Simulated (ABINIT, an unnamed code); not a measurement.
**MgTe (F-43m): G0W0 on several meshes in ABINIT**

Wanted: mesh dependence and cost of G0W0 for MgTe (F-43m).

Calculated with ABINIT 10.8.3; LDA and many-body steps on it, plane waves.

This is a report of a sequence of runs, with most program output left out.

## Step 1: Starting point

It takes space group F-43m (No. 216, cubic). Conventional cell: a = 6.464 Å, b = 6.464 Å, c = 6.464 Å, α = 90.00°, β = 90.00°, γ = 90.00°. Mg has 4 Te at 2.80 Å nearest. Nearest to Te lie 4 Mg at 2.80 Å. Farther neighbours and most contacts between anions are not listed.

The cell and positions are those that the Materials Project relaxed with its own functionals (PBE, PBE+U or r2SCAN), kept fixed. Spin-orbit coupling is left out unless a step names it.

## Step 2: Empty states on the mesh, 4×4×4 mesh, 134 bands

This step: ABINIT 10.8.3; DFT, LDA, plane waves, norm-conserving pseudopotentials.

The sums over transitions need many empty states on a uniform mesh; this step solves for them.

File run.abi:

```
acell 3*1.0 Angstrom
rprim 
  -0.000000000000 3.231998823900 3.231998823900
  3.231998823900 -0.000000000000 3.231998823900
  3.231998823900 3.231998823900 -0.000000000000
ntypat 2
znucl 12 52
natom 2
typat 1 2
xred 
  0.000000000000 0.000000000000 0.000000000000
  0.750000000000 0.750000000000 0.750000000000
pp_dirpath "pseudos"
pseudos "Mg.upf, Te.upf"
ecut 38
ngkpt 4 4 4
nshiftk 1
shiftk 0 0 0
kptopt 1
chksymbreak 0
iscf -2
irdden 1
istwfk *1
nband 134
nbdbuf 12
tolwfr 1e-09
nstep 60
prtvol 0
indata_prefix "in"
outdata_prefix "out"
tmpdata_prefix "tmp"
```

Started as:

```sh
> OMP_NUM_THREADS=1 mpirun -n 4 abinit run.abi > log
```

Wall time 39 s (4 MPI ranks of Intel Xeon Platinum 8559C (Emerald Rapids), shared host); peak memory 0.42 GiB; 2.6 min of CPU time.

This step gave:

```yaml
gap: 2.177 eV
k_of_the_valence_top: 0, 0, 0
k_of_the_conduction_bottom: 0, 0, 0
least_direct_gap: 2.177 eV
k_points_computed: 8
lowest_point_of_the_top_converged_band_above_the_valence_top: 72.6985 eV
```

On this mesh the gap is 2.177 eV.

The density comes from a self-consistent run that is not shown.

## Step 3: Screening, 4×4×4 mesh, 57 bands, screening to 114.3 eV

The RPA dielectric matrix is built and inverted for each q.

This step: RPA screening on LDA, plane waves, norm-conserving pseudopotentials.

run.abi: that of step 2 with these lines changed.

```diff
@@ -20,10 +20,11 @@
 chksymbreak 0
-iscf -2
-irdden 1
 istwfk *1
-nband 134
-nbdbuf 12
-tolwfr 1e-09
-nstep 60
-prtvol 0
+occopt 1
+irdwfk 1
+optdriver 3
+nband 57
+ecuteps 4.2
+inclvkb 2
+awtr 1
+symchi 1
 indata_prefix "in"
```

It took 14 s on 4 MPI ranks; peak memory 0.84 GiB.

This step gave:

```
ε∞ with local fields, on this mesh, along the program's q direction : 6.702
the same without local fields                                       : 7.843
plasma frequency                                                    : 23.04 eV
plane waves in the screening matrix                                 : 169
```

Local fields lower ε∞ by 15 %.

## Step 4: 4×4×4

The self-energy is evaluated for the states that the input lists, and the levels follow from it, in one-shot runs by the linearised quasiparticle equation.

This step: G0W0 on LDA, plane waves, norm-conserving pseudopotentials.

run.abi: that of step 3 with these lines changed.

```diff
@@ -23,8 +23,15 @@
 irdwfk 1
-optdriver 3
+optdriver 4
 nband 57
+gwcalctyp 0
+ecutsigx 38
+symsigma 1
+nkptgw 1
+kptgw 
+  0.0000000000 0.0000000000 0.0000000000
+bdgw 
+  11 17
 ecuteps 4.2
-inclvkb 2
-awtr 1
-symchi 1
+irdscr 1
+ppmodel 1
 indata_prefix "in"
```

It took 3.7 s on 4 MPI ranks; peak memory 0.66 GiB.

This step gave:

```yaml
g0w0_gap_on_the_points_computed: 3.742 eV
starting_gap_on_the_mesh: 2.177 eV
k_of_the_valence_top: 0, 0, 0
k_of_the_conduction_bottom: 0, 0, 0
z_at_the_valence_top: 0.786
z_at_the_conduction_bottom: 0.808
least_direct_g0w0_gap_on_the_computed_points: 3.742 eV
```

The gap on the mesh goes from 2.18 eV to 3.74 eV, a correction of +1.56 eV.

## Step 5: Empty states on the mesh, 2×2×2 mesh, 61 bands

This step: DFT, LDA, plane waves, norm-conserving pseudopotentials.

run.abi: that of step 4 with these lines changed.

```diff
@@ -15,3 +15,3 @@
 ecut 38
-ngkpt 4 4 4
+ngkpt 2 2 2
 nshiftk 1
@@ -20,18 +20,10 @@
 chksymbreak 0
+iscf -2
+irdden 1
 istwfk *1
-occopt 1
-irdwfk 1
-optdriver 4
-nband 57
-gwcalctyp 0
-ecutsigx 38
-symsigma 1
-nkptgw 1
-kptgw 
-  0.0000000000 0.0000000000 0.0000000000
-bdgw 
-  11 17
-ecuteps 4.2
-irdscr 1
-ppmodel 1
+nband 61
+nbdbuf 4
+tolwfr 1e-09
+nstep 60
+prtvol 0
 indata_prefix "in"
```

The job ended after 7.5 s (4 MPI ranks; peak memory 0.31 GiB; 29 s of CPU time).

Numbers from this step:

| Property | Result |
| --- | --- |
| gap | 2.177 eV |
| k of the valence top | 0, 0, 0 |
| k of the conduction bottom | 0, 0, 0 |
| least direct gap | 2.177 eV |
| k points computed | 3 |
| lowest point of the top converged band, above the valence top | 34.70 eV |

On this mesh the gap is 2.177 eV.

## Step 6: Screening, 2×2×2 mesh, 57 bands, screening to 114.3 eV

This step: RPA screening on LDA, plane waves, norm-conserving pseudopotentials.

run.abi: that of step 5 with these lines changed.

```diff
@@ -20,10 +20,11 @@
 chksymbreak 0
-iscf -2
-irdden 1
 istwfk *1
-nband 61
-nbdbuf 4
-tolwfr 1e-09
-nstep 60
-prtvol 0
+occopt 1
+irdwfk 1
+optdriver 3
+nband 57
+ecuteps 4.2
+inclvkb 2
+awtr 1
+symchi 1
 indata_prefix "in"
```

Run time: 3 s. Hardware: 4 MPI ranks; peak memory 0.14 GiB.

Numbers from this step:

- ε∞ with local fields, on this mesh, along the program's q direction: 15.68
- the same without local fields: 18.22
- plasma frequency: 23.04 eV
- plane waves in the screening matrix: 169

## Step 7: 2×2×2

This step: G0W0 on LDA, plane waves, norm-conserving pseudopotentials.

run.abi: that of step 6 with these lines changed.

```diff
@@ -23,8 +23,15 @@
 irdwfk 1
-optdriver 3
+optdriver 4
 nband 57
+gwcalctyp 0
+ecutsigx 38
+symsigma 1
+nkptgw 1
+kptgw 
+  0.0000000000 0.0000000000 0.0000000000
+bdgw 
+  11 17
 ecuteps 4.2
-inclvkb 2
-awtr 1
-symchi 1
+irdscr 1
+ppmodel 1
 indata_prefix "in"
```

Run time: 2.7 s. Hardware: 4 MPI ranks; peak memory 0.16 GiB; 9.8 s of CPU time.

This step gave:

```yaml
g0w0_gap_on_the_points_computed: 3.677 eV
starting_gap_on_the_mesh: 2.177 eV
k_of_the_valence_top: 0, 0, 0
k_of_the_conduction_bottom: 0, 0, 0
z_at_the_valence_top: 0.797
z_at_the_conduction_bottom: 0.814
least_direct_g0w0_gap_on_the_computed_points: 3.677 eV
```

Against G0W0 in ABINIT (4×4×4 mesh, 57 bands, screening to 114.3 eV, Godby-Needs plasmon pole), the gap moves by −0.065 eV.

## Step 8: The runs together

Times are wall times on 4 MPI ranks of Intel Xeon Platinum 8559C (Emerald Rapids), shared host, good to a factor of about two. A run's time includes the screening step that it read.

```csv
run,mesh,bands,screening cutoff (eV),DFT gap (eV),gap on the mesh (eV),direct (eV),ε∞ used,time
4×4×4,4×4×4,57,114.3,2.177,3.742,3.742,6.70,17 s
2×2×2,2×2×2,57,114.3,2.177,3.677,3.677,15.68,5.7 s
```

## Step 9: What came out

```json
{
 "4×4×4": "3.742 eV",
 "2×2×2": "3.677 eV",
 "known limits": "not at the basis limit; exchange with frozen shells missing; no spin-orbit coupling; coarse k mesh"
}
```

**Reading.** 2×2×2: −0.065 eV against 4×4×4. Bands and cutoff are finite, so the gap is not at the basis limit. The miss can reach some tenths of an eV and take either sign; the mesh is an error of its own. In the G0W0 runs levels were corrected at 1 k point alone, so a gap called «on the mesh» is the least over those, and an edge elsewhere would be missed. The norm-conserving file of at least one element keeps a d shell over frozen s and p shells of the same row. Exchange with those shells is missing from the self-energy, an error of 0.3 to 0.9 eV in cases checked, whose sign depends on which edge lies on those atoms. The many-body steps are scalar-relativistic: spin-orbit coupling is not in them.

[Paths, hosts, dates, memory and timing lines, banners, echoed tables and standing remarks are left out of the program output.]

[Logs are printed without paths, hosts, clocks, repeated set-up lines and the standing remarks that a program may print on its own settings, such as how far it seeks lower states.]

[Runs of the session that timed out or met a known fault of the program may be left out.]

[Hosts, paths, dates, database ids (printed as entryN), source tags and the programs' standing remarks are cut or masked in the printed files.]

[G0W0 gaps are taken among the corrected bands and points alone; a level outside them can change the order at an edge.]

[Where the unnamed code stands beside ABINIT at settings called matched, ABINIT's density can come from a denser mesh and the files from another edition; pairs whose starting gaps differed by over 0.03 eV were left out, so agreement reads better than it is.]
